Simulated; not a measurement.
# Trilayer T-CdI2 in a field along the normal: induced dipole (PBEsol)

A gate puts a field across trilayer T-CdI2. How large is the induced dipole, and what happens to the gap?

All values are computed: unnamed code, PBEsol, plane waves, no spin–orbit coupling; sawtooth field with a dipole correction, atoms held at their zero-field places, cell area 15.6 Å². The field is the one in the vacuum. Energy changes count from the zero-field run.

| field (V/Å) | dipole (e·Å) | energy change (meV) | gap on the path (eV) |
| --- | --- | --- | --- |
| 0.05 | 0.069 | -1.7 | 2.31 |
| 0.05 | 0.069 | -1.7 | 2.31 |
| 0.1 | 0.138 | -6.9 | 2.25 |
| 0.1 | ? | ? | ? |
| 0.2 | 0.276 | -27.6 | 2.07 |
| 0.2 | 0.276 | -27.6 | 2.07 |
| 0.3 | 0.414 | -62.0 | 1.85 |
| 0.3 | 0.414 | -62.0 | 1.85 |
| 0.4 | 0.552 | -110.3 | 1.63 |
| 0.4 | 0.552 | -110.3 | 1.63 |

**Fit.** A least-squares line through the shown values, as rounded, is dipole = 0.000 + 1.38 × field (V/Å); it misses them by 0.000 e·Å at most. The fit misses the rows by 0.000 e·Å on average, and their plain mean by 0.157 e·Å, so the fit does better. The slope is the electronic polarisability of the cell, α = 1.38 e·Å²/V. It also sets the energy, −αF²/2 for a sheet without a dipole of its own: -110.4 meV at 0.4 V/Å. From the weakest to the strongest field the gap on the path changes by -0.68 eV, since the field shifts the levels of one sheet against the other.

**The withheld row.** The prediction is 0.000 + 1.38 × (0.1) = 0.138 e·Å. The run gave dipole 0.138 e·Å, energy change -6.9 meV, gap on the path 2.25 eV. The miss in dipole is +0.000 e·Å, within the scatter of the fitted rows. The mean of the shown rows would have missed by -0.169 e·Å.

Ions don't move, so the lattice part of the screening is missing; semilocal functionals overestimate polarisabilities somewhat.

Measured cost of this study's runs, whether or not they are used above (CdI2, 9 atoms, k-mesh 6×6×1, cutoff 420 eV), on shared hosts:

| run | level | hardware | runs | wall time |
| --- | --- | --- | --- | --- |
| relaxation of atoms | PBEsol+D3(BJ) | 4 threads of Arm Neoverse N1 | 1 | 50 s |
| SCF, states at listed k-points and DOS | PBEsol | 4 threads of Arm Neoverse V2 | 1 | 32 s |
| SCF and bands | PBEsol | 4 threads of Arm Neoverse V2 | 5 | 81 to 97 s each |
| SCF and bands | PBEsol | 4 threads of Arm Neoverse N1 | 5 | 3.3 to 4 min each |
